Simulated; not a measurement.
# ZrCoF6: which magnetic order is lowest, part 2 of 2

Wanted: the moments of ZrCoF6 and the energy of each order that was tried.

Plane-wave spin-polarised DFT; first run at PBEsol with U = 4.55 eV on Co d; each input names its own settings.

So far. Step 2 (Start 1: ferro +): The run ends ferromagnetic, with moments up to 2.63 μB.

In doubt: couplings from runs with rigid moments are approximate, which bears on exchange couplings and what follows from them.

### Step 3. Start 2: antiferro q=(0,1/2,1/2) +−

Level of this step: PBEsol with U = 4.55 eV on Co d; plane-wave spin-polarised DFT, collinear, default PAW files, self-consistent single point.

Wavevectors q are in fractions of the reciprocal vectors of the first cell as typed.

Now an order with opposed moments, at the same cutoff and smearing.

To compare like with like, the orbital state of the lowest run so far is carried over.

This order needs a doubled cell of 16 atoms.

Input file input.yaml:

```yaml
crystal:
  lattice:
    - [0.0, 3.9945, 3.9945]
    - [7.989, 0.0, 7.989]
    - [7.989, 3.9945, 3.9945]
  atoms:
    - { symbol: Zr, position: [0.5, 0.0, 0.5] }
    - { symbol: Zr, position: [0.5, 0.5, 0.5] }
    - { symbol: Co, position: [0.0, 0.0, 0.0], spin: 3.0 }
    - { symbol: Co, position: [0.0, 0.5, 0.0], spin: -3.0 }
    - { symbol: F, position: [0.748, 0.0, 0.252] }
    - { symbol: F, position: [0.748, 0.5, 0.252] }
    - { symbol: F, position: [0.252, 0.248, 0.252] }
    - { symbol: F, position: [0.252, 0.748, 0.252] }
    - { symbol: F, position: [0.252, 0.0, 0.748] }
    - { symbol: F, position: [0.252, 0.5, 0.748] }
    - { symbol: F, position: [0.748, 0.752, 0.748] }
    - { symbol: F, position: [0.748, 0.252, 0.748] }
    - { symbol: F, position: [0.252, 0.752, 0.748] }
    - { symbol: F, position: [0.252, 0.252, 0.748] }
    - { symbol: F, position: [0.748, 0.248, 0.252] }
    - { symbol: F, position: [0.748, 0.748, 0.252] }
magnetization:
  spin_polarized: true
kpoints:
  mp_grid: { grid: [8, 4, 8] }
hamiltonian:
  xc: pbesol
  hubbard:
    occupation_matrices:
      a1_more:
        matrix:
          - [0.9957, 0.0, 0.0, 0.0, 0.0]
          - [0.0, 0.998, 0.0, 0.0, 0.0]
          - [0.0, 0.0, 0.998, 0.0, 0.0]
          - [0.0, 0.0, 0.0, 0.9957, 0.0]
          - [0.0, 0.0, 0.0, 0.0, 0.998]
      a1_less:
        matrix:
          - [0.1296, -0.0718, -0.0718, 0.0, -0.1436]
          - [-0.0718, 0.6504, -0.3099, -0.1244, 0.3099]
          - [-0.0718, -0.3099, 0.6504, 0.1244, 0.3099]
          - [0.0, -0.1244, 0.1244, 0.1296, 0.0]
          - [-0.1436, 0.3099, 0.3099, 0.0, 0.6504]
    sites:
      - { site: 2, l: d, u_eff: 4.55, starting_ns: [{ spin: up, occupation_matrix: a1_more }, { spin: down, occupation_matrix: a1_less }] }
      - { site: 3, l: d, u_eff: 4.55, starting_ns: [{ spin: up, occupation_matrix: a1_less }, { spin: down, occupation_matrix: a1_more }] }
    projectors: ortho-atomic
scf:
  occupations: { method: fermi_dirac, width: 0.1 }
  lower_state_search: "off"
checkpoint:
  write: ground.run
  compress: false
  write_wavefunctions: false
  write_every: 100000
```

Started as:

```
$ dft run input.yaml --threads 4 --pin off --max-ram 8192MiB --backend cpu --events-out ev --progress --plain --runs-dir out
```

Numbers of over 12 decimals in the logs are rounded to 6 here.

What it wrote:

```text
Warning: crystal.symmetry: narrowed to the stabiliser of the occupation matrices — unitary ops 16 → 2, anti-unitary 16 → 2; lowered by the specified shells (site 2, l: d), (site 3, l: d); largest admitted image defect 4.4e-16, smallest excluded 3.9e-5 — at a rounding scale rather than a splitting's, so precision (not physics) most likely lowered the group: (i) a fixed point transcribed at too few decimals — re-emit the block at full precision (to 7 decimals or more, rounded to nearest) from a symmetrised source (a converged report's `n_mat` / `n_mat_spinor`) (of a frozen-density pass: in the run whose state it reads); [rest of the remark cut]
basis.fft_grid_basis auto: the FFT boxes are laid along the combinations [[1, 0, 0], [0, 1, -1], [-1, 0, 1]] of the cell's own vectors, 5.649, 5.649 and 7.989 Å long. The dense box has 40×40×54 points. Along the cell's own vectors, as sized, it would have 40×80×72, 2.67 times as many. basis.fft_grid_basis: typed keeps the cell's own vectors: state it where this run's energies or levels are differenced outside the engine with another run's, or held beside a run that keeps those vectors.
[...]
Crystal: 16 atoms, lattice volume = 254.945 Å³
Basis set: ecut = 420 eV, 4943 PW (Γ), FFT grids on a1, a2−a3, −a1+a3
Bands: 90, of which v1, the nominal top of the filled ones, is band 71 counted from 1 (70 counted from 0)
Symmetry: 2 space group operations
k-points: 132 of 256
[...]
Starting moments: Σ|m| = 6 μB on 2 of 16 sites
[...]
SCF iter   1: F=—  HF=-28095.803271 eV  |F-HF|=—  |Δ(HF+E_count)|=         —  Δρ=2.35e-1 (↑2.35e-1 ↓2.35e-1)  dr2=3.54e2  dr2_m=3.27e1  M=0.000 μB ∫|m|=0.393 μB  β_m=0.30  ethr=3.10e-3  ⟨swp⟩=5.1  Hψ=43275  notcnv=0  defer=888
[...]
SCF iter  13: F=-28060.693314 eV  HF=-28060.693314 eV  |F-HF|=6.60e-8  |Δ(HF+E_count)|=   3.87e-7  Δρ=4.44e-6 (↑4.44e-6 ↓4.44e-6)  dr2=8.88e-8  dr2_m=5.64e-9  M=0.000 μB ∫|m|=6.043 μB  ethr=7.04e-11  ⟨swp⟩=3.0  Hψ=31152  notcnv=0
SCF 1 converged in 13 iterations: F = -28060.693314 eV  dr2 = 8.88e-8
[...]
SCF converged after 13 iterations
Magnetization: 0.0000 μB (71.0000 up, 71.0000 down)
Absolute magnetization: 6.0388 μB (∫|ρ↑−ρ↓|, with the PAW one-centre terms)
[...]
Per-site moments (μB) at R_I (Å): [(-0.00350213, 0.817275), (0.00350213, 0.817275), (2.626348, 0.830457), (-2.626348, 0.830457), (0.024326, 0.817275), (-0.024326, 0.817275), (-0.024334, 0.817275), (0.024334, 0.817275), (0.024326, 0.817275), (-0.024326, 0.817275), (-0.024334, 0.817275), (0.024334, 0.817275), (-0.024334, 0.817275), (0.024334, 0.817275), (-0.024334, 0.817275), (0.024334, 0.817275)]
Free energy (F): -28060.693314 eV
[...]
Internal energy: -28060.693314 eV  (E = F + TS)
E sigma→0 (E₀):  -28060.693314 eV
Fermi energy:    4.115959 eV
[...]
--- Specified on-site occupations, and those of the state reported ---
  electrons in the specified blocks: 14.3916 specified, 14.3940 found
  site 3 (l=d) ↓: largest change of an orbital's occupation 0.0006; electrons 4.9854 specified, 4.9866 found; spectral distance 0.0008
  site 2 (l=d) ↑: largest change of an orbital's occupation 0.0006; electrons 4.9854 specified, 4.9866 found; spectral distance 0.0008
[...]
Occupation matrices written to <dir>
```

Wall time 61 s (4 threads of Arm Neoverse V2, shared host); peak memory 4.1 GiB; 4 min of CPU time.

Site moment by atom:

| atom | site moment (μB) |
| --- | --- |
| Zr1 | 0.00 |
| Zr2 | 0.00 |
| Co3 | 2.63 |
| Co4 | -2.63 |
| F5 | 0.02 |
| F6 | -0.02 |
| F7 | -0.02 |
| F8 | 0.02 |
| F9 | 0.02 |
| F10 | -0.02 |
| F11 | -0.02 |
| F12 | 0.02 |
| F13 | -0.02 |
| F14 | 0.02 |
| F15 | -0.02 |
| F16 | 0.02 |

The run ends antiferromagnetic, with moments up to 2.63 μB, 0.0663 meV an atom below the first run in free energy.

### Step 4. Order 3, typed as antiferro q=(0,0,1/2) +−

A self-consistent run from these starting moments shows which magnetic state they lead to.

To compare like with like, the orbital state of the lowest run so far is carried over.

The cell is doubled to 16 atoms to hold this order.

This run holds the same structure in another cell (b 11.298 → 5.649 Å, c 9.784 → 11.298 Å, α 30.0 → 60.0°, β 54.7 → 60.0°).

input.yaml, the sections that differ from step 3:

```yaml
crystal:
  lattice:
    - [0.0, 3.9945, 3.9945]
    - [3.9945, 0.0, 3.9945]
    - [7.989, 7.989, 0.0]
  atoms:
    - { symbol: Zr, position: [0.5, 0.5, 0.25] }
    - { symbol: Zr, position: [0.5, 0.5, 0.75] }
    - { symbol: Co, position: [0.0, 0.0, 0.0], spin: 3.0 }
    - { symbol: Co, position: [0.0, 0.0, 0.5], spin: -3.0 }
    - { symbol: F, position: [0.748, 0.252, 0.126] }
    - { symbol: F, position: [0.748, 0.252, 0.626] }
    - { symbol: F, position: [0.252, 0.748, 0.126] }
    - { symbol: F, position: [0.252, 0.748, 0.626] }
    - { symbol: F, position: [0.252, 0.748, 0.374] }
    - { symbol: F, position: [0.252, 0.748, 0.874] }
    - { symbol: F, position: [0.748, 0.252, 0.374] }
    - { symbol: F, position: [0.748, 0.252, 0.874] }
    - { symbol: F, position: [0.252, 0.252, 0.374] }
    - { symbol: F, position: [0.252, 0.252, 0.874] }
    - { symbol: F, position: [0.748, 0.748, 0.126] }
    - { symbol: F, position: [0.748, 0.748, 0.626] }
kpoints:
  mp_grid: { grid: [8, 8, 4] }
# magnetization, hamiltonian, scf, checkpoint: as in step 3
```

What it wrote:

```text
[...]
Crystal: 16 atoms, lattice volume = 254.945 Å³
Basis set: ecut = 420 eV, 4933 PW (Γ)
Bands: 90, of which v1, the nominal top of the filled ones, is band 71 counted from 1 (70 counted from 0)
Symmetry: 4 space group operations
k-points: 78 of 256
[...]
Starting moments: Σ|m| = 6 μB on 2 of 16 sites
[...]
Free energy (F): -28060.696011 eV
[...]
Internal energy: -28060.696011 eV  (E = F + TS)
E sigma→0 (E₀):  -28060.696011 eV
Fermi energy:    4.120005 eV
[...]
--- Specified on-site occupations, and those of the state reported ---
  electrons in the specified blocks: 14.3916 specified, 14.3950 found
[...]
Occupation matrices written to <dir>
[key lines of the parts left out:]
SCF converged after 13 iterations
Magnetization: 0.0000 μB (71.0000 up, 71.0000 down)
```

Elapsed: 36 s, on 4 threads; peak memory 2.8 GiB; 2.4 min of CPU time.

Site moment by atom:

| atom | site moment (μB) |
| --- | --- |
| Zr1 | 0.00 |
| Zr2 | 0.00 |
| Co3 | 2.63 |
| Co4 | -2.63 |
| F5 | 0.02 |
| F6 | -0.02 |
| F7 | 0.02 |
| F8 | -0.02 |
| F9 | -0.02 |
| F10 | 0.02 |
| F11 | -0.02 |
| F12 | 0.02 |
| F13 | -0.02 |
| F14 | 0.02 |
| F15 | 0.02 |
| F16 | -0.02 |

The run ends antiferromagnetic, with moments up to 2.63 μB, 0.235 meV an atom below the first run in free energy.

### Step 5. Order 4, typed as antiferro q=(0,1/2,1/2) +−

The same order again, its shells started from the orbital state of the lowest run.

Input file input.yaml:

```yaml
crystal:
  lattice:
    - [0.0, 3.9945, 3.9945]
    - [7.989, 0.0, 7.989]
    - [7.989, 3.9945, 3.9945]
  atoms:
    - { symbol: Zr, position: [0.5, 0.0, 0.5] }
    - { symbol: Zr, position: [0.5, 0.5, 0.5] }
    - { symbol: Co, position: [0.0, 0.0, 0.0], spin: 3.0 }
    - { symbol: Co, position: [0.0, 0.5, 0.0], spin: -3.0 }
    - { symbol: F, position: [0.748, 0.0, 0.252] }
    - { symbol: F, position: [0.748, 0.5, 0.252] }
    - { symbol: F, position: [0.252, 0.248, 0.252] }
    - { symbol: F, position: [0.252, 0.748, 0.252] }
    - { symbol: F, position: [0.252, 0.0, 0.748] }
    - { symbol: F, position: [0.252, 0.5, 0.748] }
    - { symbol: F, position: [0.748, 0.752, 0.748] }
    - { symbol: F, position: [0.748, 0.252, 0.748] }
    - { symbol: F, position: [0.252, 0.752, 0.748] }
    - { symbol: F, position: [0.252, 0.252, 0.748] }
    - { symbol: F, position: [0.748, 0.248, 0.252] }
    - { symbol: F, position: [0.748, 0.748, 0.252] }
magnetization:
  spin_polarized: true
kpoints:
  mp_grid: { grid: [8, 4, 8] }
hamiltonian:
  xc: pbesol
  hubbard:
    occupation_matrices:
      a1_more:
        matrix:
          - [0.9956, 0.0, 0.0, 0.0, 0.0]
          - [0.0, 0.998, 0.0, 0.0, 0.0]
          - [0.0, 0.0, 0.998, 0.0, 0.0]
          - [0.0, 0.0, 0.0, 0.9956, 0.0]
          - [0.0, 0.0, 0.0, 0.0, 0.998]
      a1_less:
        matrix:
          - [0.1298, -0.0717, -0.0717, 0.0, -0.1434]
          - [-0.0717, 0.6505, -0.3099, -0.1242, 0.3099]
          - [-0.0717, -0.3099, 0.6505, 0.1242, 0.3099]
          - [0.0, -0.1242, 0.1242, 0.1298, 0.0]
          - [-0.1434, 0.3099, 0.3099, 0.0, 0.6504]
    sites:
      - { site: 2, l: d, u_eff: 4.55, starting_ns: [{ spin: up, occupation_matrix: a1_more }, { spin: down, occupation_matrix: a1_less }] }
      - { site: 3, l: d, u_eff: 4.55, starting_ns: [{ spin: up, occupation_matrix: a1_less }, { spin: down, occupation_matrix: a1_more }] }
    projectors: ortho-atomic
scf:
  occupations: { method: fermi_dirac, width: 0.1 }
  lower_state_search: "off"
checkpoint:
  write: ground.run
  compress: false
  write_wavefunctions: false
  write_every: 100000
```

What it wrote:

```text
[...]
Crystal: 16 atoms, lattice volume = 254.945 Å³
Basis set: ecut = 420 eV, 4943 PW (Γ), FFT grids on a1, a2−a3, −a1+a3
Bands: 90, of which v1, the nominal top of the filled ones, is band 71 counted from 1 (70 counted from 0)
Symmetry: 2 space group operations
k-points: 132 of 256
[...]
Starting moments: Σ|m| = 6 μB on 2 of 16 sites
[...]
Free energy (F): -28060.693314 eV
[...]
Internal energy: -28060.693314 eV  (E = F + TS)
E sigma→0 (E₀):  -28060.693314 eV
Fermi energy:    4.115959 eV
[...]
--- Specified on-site occupations, and those of the state reported ---
  electrons in the specified blocks: 14.3924 specified, 14.3940 found
[...]
Occupation matrices written to <dir>
[key lines of the parts left out:]
SCF converged after 13 iterations
Magnetization: 0.0000 μB (71.0000 up, 71.0000 down)
```

Run time: 61 s. Hardware: 4 threads; peak memory 4.1 GiB.

The run ends antiferromagnetic, with moments up to 2.63 μB, 0.0663 meV an atom below the first run in free energy.

It ends on the same state as the earlier run of this order.

### Step 6. Run 5 (ferro +)

The same order again, its shells started from the orbital state of the lowest run.

Input file input.yaml:

```yaml
crystal:
  lattice:
    - [0.0, 3.9945, 3.9945]
    - [3.9945, 0.0, 3.9945]
    - [3.9945, 3.9945, 0.0]
  atoms:
    - { symbol: Zr, position: [0.5, 0.5, 0.5] }
    - { symbol: Co, position: [0.0, 0.0, 0.0], spin: 3.0 }
    - { symbol: F, position: [0.748, 0.252, 0.252] }
    - { symbol: F, position: [0.252, 0.748, 0.252] }
    - { symbol: F, position: [0.252, 0.748, 0.748] }
    - { symbol: F, position: [0.748, 0.252, 0.748] }
    - { symbol: F, position: [0.252, 0.252, 0.748] }
    - { symbol: F, position: [0.748, 0.748, 0.252] }
magnetization:
  spin_polarized: true
kpoints:
  mp_grid: { grid: [8, 8, 8] }
hamiltonian:
  xc: pbesol
  hubbard:
    occupation_matrices:
      a1_more:
        matrix:
          - [0.9956, 0.0, 0.0, 0.0, 0.0]
          - [0.0, 0.998, 0.0, 0.0, 0.0]
          - [0.0, 0.0, 0.998, 0.0, 0.0]
          - [0.0, 0.0, 0.0, 0.9956, 0.0]
          - [0.0, 0.0, 0.0, 0.0, 0.998]
      a1_less:
        matrix:
          - [0.1298, -0.0717, -0.0717, 0.0, -0.1434]
          - [-0.0717, 0.6505, -0.3099, -0.1242, 0.3099]
          - [-0.0717, -0.3099, 0.6505, 0.1242, 0.3099]
          - [0.0, -0.1242, 0.1242, 0.1298, 0.0]
          - [-0.1434, 0.3099, 0.3099, 0.0, 0.6504]
    sites:
      - { site: 1, l: d, u_eff: 4.55, starting_ns: [{ spin: up, occupation_matrix: a1_more }, { spin: down, occupation_matrix: a1_less }] }
    projectors: ortho-atomic
scf:
  occupations: { method: fermi_dirac, width: 0.1 }
  lower_state_search: "off"
checkpoint:
  write: ground.run
  compress: false
  write_wavefunctions: false
  write_every: 100000
```

What it wrote:

```text
[...]
Crystal: 8 atoms, lattice volume = 127.473 Å³
Basis set: ecut = 420 eV, 2445 PW (Γ)
Bands: 45, of which v1, the nominal top of the filled ones, is band 36 counted from 1 (35 counted from 0)
Symmetry: 4 space group operations
k-points: 150 of 512
[...]
Starting moments: Σ|m| = 3 μB on 1 of 8 sites
[...]
Free energy (F): -14030.346126 eV
[...]
Internal energy: -14030.346126 eV  (E = F + TS)
E sigma→0 (E₀):  -14030.346126 eV
Fermi energy:    4.115667 eV
[...]
--- Specified on-site occupations, and those of the state reported ---
  electrons in the specified blocks: 7.1962 specified, 7.1970 found
[...]
Occupation matrices written to <dir>
[key lines of the parts left out:]
SCF converged after 15 iterations
Magnetization: 3.0000 μB (37.0000 up, 34.0000 down)
```

Elapsed: 41 s, on 4 threads; peak memory 1.5 GiB; 2.6 min of CPU time.

The run ends ferromagnetic, with moments up to 2.63 μB.

It ends on the same state as the earlier run of this order.

### Step 7. Ranking

Lowest of the starts tried; no proof of the ground state. Ranking, by row:

| typed order | final state | order kept | energy over the lowest (meV an atom) | energy (meV a magnetic atom) | largest moment (μB) | net moment (μB a cell) | atoms |
| --- | --- | --- | --- | --- | --- | --- | --- |
| antiferro q=(0,0,1/2) +- | antiferromagnetic | yes | 0 | 0 | 2.625 | 0 | 16 |
| antiferro q=(0,1/2,1/2) +- | antiferromagnetic | yes | 0.169 | 1.349 | 2.626 | 0 | 16 |
| ferro + | ferromagnetic | yes | 0.235 | 1.879 | 2.627 | 3 | 8 |

### Step 8. Do the couplings give these energies?

Couplings from a run on the lowest state (rigid moments), the nearest shells, then any above a tenth of the largest J:

| pair | distance (Å) | mean J (meV) | range within the shell (meV) |
| --- | --- | --- | --- |
| Co–Co | 5.65 | -0.0165 | 0 |
| Co–Co | 7.99 | -0.169 | 0 |

With E = −Σ J e·e over ordered pairs, summed pair by pair out to 9.78 Å, the orders cost (meV a magnetic atom):

| typed order | self-consistent | from the couplings |
| --- | --- | --- |
| antiferro q=(0,0,1/2) +- | 0.0 | 0.0 |
| antiferro q=(0,1/2,1/2) +- | 1.3 | 2.0 |
| ferro + | 1.9 | 2.2 |

### Step 9. Results

```json
{
 "lowest state found": "antiferromagnetic (typed antiferro q=(0,0,1/2) +−)",
 "largest site moment in that state": "2.63 μB",
 "net moment a cell in that state": "0 μB",
 "next state": "antiferromagnetic, 1.35 meV a magnetic atom higher"
}
```

In words: Of the runs that finished, the antiferromagnetic state from the start «antiferro q=(0,0,1/2) +−» lies lowest, with moments up to 2.63 μB, 1.3 meV a magnetic atom below the next, another antiferromagnetic state. The two lowest states lie so close that the mesh, the functional or spin–orbit coupling could swap them. The moments on Co change by no more than 1 % between the orders, so they keep their size. The couplings rank the orders as the self-consistent runs do; the largest miss is 0.617 meV, on an order at 1.35 meV.

**Limits.** Only 3 distinct end states were reached, which is no proof of the ground state: further patterns and wavevectors are not in the ranking. The cell is a database entry; whether it is the phase that this substance takes at low temperature was not checked, so the results belong to this structure alone. The program's own search for lower states was off in the run that this rests on.

[Logs and program files are shortened in this print: banners, set-up blocks, solver, clock and traceback lines can be left out without a mark of their own.]

[Logs are printed without paths, hosts, clocks, repeated set-up lines and the standing remarks that a program may print on its own settings, such as how far it seeks lower states.]

[Hosts, paths, dates, database ids (printed as entryN), source tags and the programs' standing remarks are cut or masked in the printed files.]

[Where a cell is said to come from a database of computed structures, the database is the Materials Project.]
